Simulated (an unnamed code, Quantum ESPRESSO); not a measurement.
# TlBr (Pm-3m): from the cell to the phonon bands

How does TlBr (Pm-3m) vibrate, and is this structure a minimum?

Main program and level: Quantum ESPRESSO 7.5; DFT LDA, scalar-relativistic, plane waves, PseudoDojo norm-conserving pseudopotentials.

### Step 1. The structure

It takes space group Pm-3m (No. 221, cubic). Conventional cell: a = 3.980 Å, b = 3.980 Å, c = 3.980 Å, α = 90.00°, β = 90.00°, γ = 90.00°. Nearest to Tl lie 8 Br at 3.45 Å. Nearest to Br lie 8 Tl at 3.45 Å. Farther neighbours and most contacts between anions are not listed.

### Step 2. A first look

A cheap run with smearing and empty bands tells whether the crystal has a gap, which decides between fixed occupations and smearing later on.

Contents of probe.in:

```
&CONTROL
  calculation = 'scf'
  prefix      = 'x'
  outdir      = './tmp'
  pseudo_dir  = './pseudo'
  tprnfor     = .true.
  tstress     = .true.
  verbosity   = 'high'
/
&SYSTEM
  ibrav       = 1
  celldm(1)   = 7.52110998
  nat         = 2
  ntyp        = 2
  ecutwfc     = 54.0
  occupations = 'smearing'
  smearing    = 'gaussian'
  degauss     = 0.01
/
&ELECTRONS
  conv_thr         = 1.0d-07
  mixing_beta      = 0.7
  electron_maxstep = 100
/
ATOMIC_SPECIES
 Tl    204.3800  Tl.upf
 Br     79.9040  Br.upf
ATOMIC_POSITIONS crystal
 Tl     0.000000000   0.000000000   0.000000000
 Br     0.500000000   0.500000000   0.500000000
K_POINTS automatic
 4 4 4 0 0 0
```

The run is started by

```
$ OMP_NUM_THREADS=1 mpirun -n 2 pw.x -nk 2 -in probe.in > probe.out
```

Output:

```text
[banners, grids, parts of the stress and lines that vanish by symmetry left out]
Program PWSCF v.7.5
     bravais-lattice index     =            1
     lattice parameter (alat)  =       7.5211  a.u.
[...]
kinetic-energy cutoff     =      54.0000  Ry
     charge density cutoff     =     216.0000  Ry
     scf convergence threshold =      1.0E-07
[...]
Exchange-correlation= SLA  PW   NOGX NOGC
                           (   1   4   0   0   0   0   0)
[...]
48 Sym. Ops., with inversion, found
[...]
(     0          1          0      )
                  (     0          0          1      )
[...]
(  0.0000000  1.0000000  0.0000000 )
                  (  0.0000000  0.0000000  1.0000000 )
[...]
(     0         -1          0      )
                  (     0          0          1      )
[...]
(  0.0000000 -1.0000000  0.0000000 )
[...]
(     0          0          1      )
                  (     1          0          0      )
[...]
( -1.0000000  0.0000000  0.0000000 )
                  (  0.0000000  1.0000000  0.0000000 )
[...]
number of k points=    10  Gaussian smearing, width (Ry)=  0.0100
[...]
End of self-consistent calculation
[...]
the Fermi energy is     5.7768 ev
!    total energy              =    -153.01974765 Ry
[...]
convergence has been achieved in   7 iterations
[...]
atom    1 type  1   force =     0.00000000    0.00000000    0.00000000
     atom    2 type  2   force =     0.00000000    0.00000000    0.00000000
[...]
Total force =     0.000000     Total SCF correction =     0.000000
[...]
total   stress  (Ry/bohr**3)                   (kbar)     P=      -27.32
[...]
XML data file, charge density, pseudopotentials, collected wavefunctions

   JOB DONE.
```

Run time: 5.3 s. Hardware: 2 MPI ranks of Arm Neoverse N1, shared host; 9.3 s of CPU time.

Numbers from this step:

```yaml
volume_per_atom: 31.52 Å³
pressure: -2.732 GPa
gap_on_the_k_mesh: 1.664 eV
```

A gap of 1.7 eV opens on this mesh, so the crystal is taken as an insulator; the start stands at -2.7 GPa.

### Step 3. Relaxation

The harmonic expansion starts where the forces on the atoms vanish, and stress shifts the frequencies, so cell and atoms are relaxed with tight thresholds.

Contents of relax.in:

```
&CONTROL
  calculation   = 'vc-relax'
  prefix        = 'x'
  outdir        = './tmp'
  pseudo_dir    = './pseudo'
  tprnfor       = .true.
  tstress       = .true.
  forc_conv_thr = 2.0d-05
  etot_conv_thr = 1.0d-07
  nstep         = 40
/
&SYSTEM
  ibrav       = 1
  celldm(1)   = 7.52110998
  nat         = 2
  ntyp        = 2
  ecutwfc     = 54.0
  occupations = 'fixed'
  nbnd        = 12
/
&ELECTRONS
  conv_thr         = 1.0d-11
  mixing_beta      = 0.7
  electron_maxstep = 100
/
&IONS
/
&CELL
  press_conv_thr = 0.1
/
ATOMIC_SPECIES
 Tl    204.3800  Tl.upf
 Br     79.9040  Br.upf
ATOMIC_POSITIONS crystal
 Tl     0.000000000   0.000000000   0.000000000
 Br     0.500000000   0.500000000   0.500000000
K_POINTS automatic
 6 6 6 0 0 0
```

The run is started by

```
$ OMP_NUM_THREADS=1 mpirun -n 2 pw.x -nk 2 -in relax.in > relax.out
```

Output:

```text
[banners, grids, parts of the stress and lines that vanish by symmetry left out]
[banner, memory and clock lines left out]
Program PWSCF v.7.5

[...]
kinetic-energy cutoff     =      54.0000  Ry
     charge density cutoff     =     216.0000  Ry
     scf convergence threshold =      1.0E-11
[...]
energy convergence thresh.=      1.0E-07
     force convergence thresh. =      2.0E-05
     press convergence thresh. =      1.0E-01
     Exchange-correlation= SLA  PW   NOGX NOGC
                           (   1   4   0   0   0   0   0)
[...]
48 Sym. Ops., with inversion, found
[...]
number of k points=    20
[...]
End of self-consistent calculation
[...]
highest occupied, lowest unoccupied level (ev):     4.9674    6.6412
!    total energy              =    -153.02074902 Ry
[...]
convergence has been achieved in  11 iterations
[...]
atom    1 type  1   force =     0.00000000    0.00000000    0.00000000
     atom    2 type  2   force =     0.00000000    0.00000000    0.00000000
     Total force =     0.000000     Total SCF correction =     0.000000
[...]
total   stress  (Ry/bohr**3)                   (kbar)     P=      -28.67
[...]
number of bfgs steps    =   0
[...]
CELL_PARAMETERS (alat=  7.52110998)
[...]
ATOMIC_POSITIONS (crystal)
Tl               0.0000000000        0.0000000000        0.0000000000
Br               0.5000000000        0.5000000000        0.5000000000
[...]
New effective cutoffs (rho, wfc):  217.77   54.52
[...]
End of self-consistent calculation
[...]
highest occupied, lowest unoccupied level (ev):     5.1704    6.8064
!    total energy              =    -153.02189322 Ry
[...]
convergence has been achieved in   7 iterations
[...]
atom    1 type  1   force =     0.00000000    0.00000000    0.00000000
     atom    2 type  2   force =     0.00000000    0.00000000    0.00000000
     Total force =     0.000000     Total SCF correction =     0.000000
[...]
total   stress  (Ry/bohr**3)                   (kbar)     P=      -25.70
[...]
number of bfgs steps    =   1
[...]
WARNING: bfgs curvature condition failed, Theta= 0.901
[...]
CELL_PARAMETERS (alat=  7.52110998)
[...]
ATOMIC_POSITIONS (crystal)
Tl               0.0000000000        0.0000000000        0.0000000000
Br               0.5000000000        0.5000000000        0.5000000000
[...]
New effective cutoffs (rho, wfc):  221.00   55.33
[...]
End of self-consistent calculation
[...]
highest occupied, lowest unoccupied level (ev):     5.4843    7.0613
!    total energy              =    -153.02334485 Ry
[...]
convergence has been achieved in  10 iterations
[...]
atom    1 type  1   force =     0.00000000    0.00000000    0.00000000
     atom    2 type  2   force =     0.00000000    0.00000000    0.00000000
     Total force =     0.000000     Total SCF correction =     0.000000
[...]
total   stress  (Ry/bohr**3)                   (kbar)     P=      -20.77
[...]
number of bfgs steps    =   2
[...]
CELL_PARAMETERS (alat=  7.52110998)
[...]
ATOMIC_POSITIONS (crystal)
[...]
New effective cutoffs (rho, wfc):  225.99   56.58
[...]
End of self-consistent calculation
[...]
Total force =     0.000000     Total SCF correction =     0.000000
[...]
total   stress  (Ry/bohr**3)                   (kbar)     P=        2.14
[...]
number of bfgs steps    =   4
[...]
CELL_PARAMETERS (alat=  7.52110998)
[...]
ATOMIC_POSITIONS (crystal)
[...]
New effective cutoffs (rho, wfc):  231.91   58.06
[...]
highest occupied, lowest unoccupied level (ev):     6.5756    7.9441
!    total energy              =    -153.02552711 Ry
[...]
convergence has been achieved in   9 iterations
[...]
atom    1 type  1   force =     0.00000000    0.00000000    0.00000000
     atom    2 type  2   force =     0.00000000    0.00000000    0.00000000
     Total force =     0.000000     Total SCF correction =     0.000000
[...]
total   stress  (Ry/bohr**3)                   (kbar)     P=       -0.17
[...]
number of bfgs steps    =   5
[...]
CELL_PARAMETERS (alat=  7.52110998)
[...]
ATOMIC_POSITIONS (crystal)
[...]
New effective cutoffs (rho, wfc):  231.99   58.08
[...]
highest occupied, lowest unoccupied level (ev):     6.5834    7.9503
!    total energy              =    -153.02552722 Ry
[...]
convergence has been achieved in   7 iterations
[...]
atom    1 type  1   force =     0.00000000    0.00000000    0.00000000
     atom    2 type  2   force =     0.00000000    0.00000000    0.00000000
     Total force =     0.000000     Total SCF correction =     0.000000
[...]
total   stress  (Ry/bohr**3)                   (kbar)     P=       -0.00
[...]
number of bfgs steps    =   6
[...]
small trust_radius: resetting bfgs history
[...]
CELL_PARAMETERS (alat=  7.52110998)
[...]
ATOMIC_POSITIONS (crystal)
[...]
New effective cutoffs (rho, wfc):  231.99   58.08
[...]
End of self-consistent calculation
[...]
highest occupied, lowest unoccupied level (ev):     6.5834    7.9504
!    total energy              =    -153.02552722 Ry
[...]
convergence has been achieved in   3 iterations
[...]
atom    1 type  1   force =     0.00000000    0.00000000    0.00000000
     atom    2 type  2   force =     0.00000000    0.00000000    0.00000000
     Total force =     0.000000     Total SCF correction =     0.000000
[...]
total   stress  (Ry/bohr**3)                   (kbar)     P=       -0.00
[...]
bfgs converged in   8 scf cycles and   7 bfgs steps
[...]
End of BFGS Geometry Optimization
     Final enthalpy           =    -153.0255272186 Ry
     File ./tmp/x.bfgs deleted, as requested
[...]
CELL_PARAMETERS (alat=  7.52110998)
[...]
ATOMIC_POSITIONS (crystal)
Tl               0.0000000000        0.0000000000        0.0000000000
Br               0.5000000000        0.5000000000        0.5000000000
[...]
Final scf calculation at the relaxed structure.
[...]
kinetic-energy cutoff     =      54.0000  Ry
     charge density cutoff     =     216.0000  Ry
     scf convergence threshold =      1.0E-13
[...]
press convergence thresh. =      1.0E-01
     Exchange-correlation= SLA  PW   NOGX NOGC
                           (   1   4   0   0   0   0   0)
[...]
48 Sym. Ops., with inversion, found
[...]
number of k points=    20
[...]
c_bands:  1 eigenvalues not converged
     c_bands:  1 eigenvalues not converged
[...]
End of self-consistent calculation
[...]
highest occupied, lowest unoccupied level (ev):     6.5840    7.9503
!    total energy              =    -153.02533974 Ry
[...]
convergence has been achieved in  12 iterations
[...]
atom    1 type  1   force =     0.00000000    0.00000000    0.00000000
     atom    2 type  2   force =     0.00000000    0.00000000    0.00000000
     Total force =     0.000000     Total SCF correction =     0.000000
[...]
total   stress  (Ry/bohr**3)                   (kbar)     P=       -0.79
[...]
XML data file, charge density, pseudopotentials, collected wavefunctions
```

Run time: 74 s. Hardware: 2 MPI ranks; 2.3 min of CPU time.

Relaxation path:

```tsv
step	energy less that of the first step (eV)	largest force (eV/Å)	pressure (GPa)	volume (Å³)
1	0.0000	0.0000	-2.87	63.04
2	-0.0156	0.0000	-2.57	62.13
3	-0.0353	0.0000	-2.08	60.77
4	-0.0561	0.0000	-1.22	58.77
5	-0.0648	0.0000	0.21	56.16
6	-0.0650	0.0000	-0.02	56.53
7	-0.0650	0.0000	0.00	56.50
8	-0.0650	0.0000	0.00	56.50
9	-0.0625	0.0000	-0.08	56.50
```

```tsv
conventional cell, symmetrised	before	after	change
a (Å)	3.980	3.837	-3.6 %
b (Å)	3.980	3.837	-3.6 %
c (Å)	3.980	3.837	-3.6 %
volume (Å³/atom)	31.52	28.25	-10.4 %
```

The relaxed structure:

```cif
data_structure
_symmetry_space_group_name_H-M 'P 1'
_symmetry_Int_Tables_number 1
_cell_length_a 3.8373
_cell_length_b 3.8373
_cell_length_c 3.8373
_cell_angle_alpha 90.000
_cell_angle_beta 90.000
_cell_angle_gamma 90.000
_cell_volume 56.50
loop_
_atom_site_label
_atom_site_type_symbol
_atom_site_fract_x
_atom_site_fract_y
_atom_site_fract_z
_atom_site_occupancy
Tl1 Tl 0.00000 0.00000 0.00000 1
Br2 Br 0.50000 0.50000 0.50000 1
```

The last row of the table of steps is pw.x's closing run on a basis chosen anew for the final cell, so its energy can jump.

This step gave:

- volume per atom: 28.25 Å³
- pressure: -0.079 GPa
- gap on the k-mesh: 1.366 eV

The volume changes by -10.4 % from the cell with which this run began.

### Step 4. Ground state

Perturbation theory inherits every error of the wavefunctions, so the threshold is set near the limit of the arithmetic. With a gap, occupations are fixed, which also allows the response to an electric field.

Contents of scf.in:

```
&CONTROL
  calculation = 'scf'
  prefix      = 'x'
  outdir      = './tmp'
  pseudo_dir  = './pseudo'
  tprnfor     = .true.
  tstress     = .true.
/
&SYSTEM
  ibrav       = 1
  celldm(1)   = 7.25146891
  nat         = 2
  ntyp        = 2
  ecutwfc     = 54.0
  occupations = 'fixed'
  nbnd        = 12
/
&ELECTRONS
  conv_thr         = 1.0d-12
  mixing_beta      = 0.7
  electron_maxstep = 100
/
ATOMIC_SPECIES
 Tl    204.3800  Tl.upf
 Br     79.9040  Br.upf
ATOMIC_POSITIONS crystal
 Tl     0.000000000   0.000000000   0.000000000
 Br     0.500000000   0.500000000   0.500000000
K_POINTS automatic
 6 6 6 0 0 0
```

The run is started by

```
$ OMP_NUM_THREADS=1 mpirun -n 2 pw.x -nk 2 -in scf.in > scf.out
```

Output:

```text
[banners, grids, parts of the stress and lines that vanish by symmetry left out]
[banner, memory and clock lines left out]
Program PWSCF v.7.5

[...]
kinetic-energy cutoff     =      54.0000  Ry
     charge density cutoff     =     216.0000  Ry
     scf convergence threshold =      1.0E-12
[...]
Exchange-correlation= SLA  PW   NOGX NOGC
                           (   1   4   0   0   0   0   0)
[...]
48 Sym. Ops., with inversion, found
[...]
number of k points=    20
[...]
End of self-consistent calculation
[...]
highest occupied, lowest unoccupied level (ev):     6.5840    7.9503
!    total energy              =    -153.02533974 Ry
[...]
convergence has been achieved in  11 iterations
[...]
atom    1 type  1   force =     0.00000000    0.00000000    0.00000000
     atom    2 type  2   force =     0.00000000    0.00000000    0.00000000
     Total force =     0.000000     Total SCF correction =     0.000000
[...]
total   stress  (Ry/bohr**3)                   (kbar)     P=       -0.79
[...]
XML data file, charge density, pseudopotentials, collected wavefunctions
```

It took 12 s on 2 MPI ranks; 21 s of CPU time.

The cell stands at -0.079 GPa, close enough for phonons.

[end of part 1 of 4]

[Host names and launcher messages were left out of these logs when they were recorded.]

[Logs are printed without paths, hosts, clocks, repeated set-up lines and the standing remarks that a program may print on its own settings, such as how far it seeks lower states.]

[Hosts, paths, dates, database ids (printed as entryN), source tags and the programs' standing remarks are cut or masked in the printed files.]
